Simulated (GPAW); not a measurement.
# Calculated records

Some values are withheld and marked by numbers in brackets.

```cif
data_sns2
_symmetry_space_group_name_H-M 'P 1'
_symmetry_Int_Tables_number 1
_cell_length_a 3.6390
_cell_length_b 3.6390
_cell_length_c 29.6700
_cell_angle_alpha 90.000
_cell_angle_beta 90.000
_cell_angle_gamma 120.000
_cell_volume 340.26
loop_
_atom_site_label
_atom_site_type_symbol
_atom_site_fract_x
_atom_site_fract_y
_atom_site_fract_z
_atom_site_occupancy
S1 S 0.33333 0.66667 0.74753 1
Sn2 Sn 0.00000 0.00000 0.69786 1
S3 S 0.66667 0.33333 0.64812 1
S4 S 0.33333 0.66667 0.54968 1
Sn5 Sn 0.00000 0.00000 0.50000 1
S6 S 0.66667 0.33333 0.45032 1
S7 S 0.33333 0.66667 0.35188 1
Sn8 Sn 0.00000 0.00000 0.30214 1
S9 S 0.66667 0.33333 0.25247 1
_calc_subject 'Trilayer T-SnS2: surface electronic structure'
_calc_method 'DFT, PBEsol, PAW datasets of GPAW, plane waves, scalar-relativistic'
_calc_program 'GPAW 26.7.0'
_calc_settings_of_one_run 'cutoff 420 eV, 12×12×1 k-mesh, Fermi-Dirac occupations, smearing width 0.02 eV, gpaw pw, DOS method Gaussian, spectral half width 0.2 eV, supercell matrix ([1, 0, 0], [0, 1, 0], [0, 0, 1]), primitive lattice ([3.639, 0.0, 0.0], [-1.8195, 3.151466, 0.0], [0.0, 0.0, 29.67]) Å, weights of the smooth orbitals' Fourier coefficients, renormalised'
_calc_cost '3 runs, 14 min in all on 4 MPI ranks of Intel Xeon Platinum 8488C (Sapphire Rapids), shared host (the runs of this entry)'
_calc_notes 'Spin–orbit coupling is left out, which matters for the heavy atoms here. The affinity uses the Kohn–Sham gap, which is too small, so the true affinity is lower and the true ionisation potential usually higher.'
_calc_ionisation_potential '[1]'
_calc_electron_affinity_kohn_sham '5.22 eV'
```

Q: Give the missing entries.

[1] ionisation potential (SnS2): 6.69 eV. The valence top of trilayer T-SnS2 lies 6.69 eV below the vacuum and the lowest empty level 5.22 eV.

[Logs are printed without paths, hosts, clocks, repeated set-up lines and the standing remarks that a program may print on its own settings, such as how far it seeks lower states.]

[Hosts, paths, dates, database ids (printed as entryN), source tags and the programs' standing remarks are cut or masked in the printed files.]

[Maps of the electrostatic potential energy from the unnamed code leave out the sawtooth potential of an applied field or a dipole correction, so their vacuum need not be flat; work functions include it.]
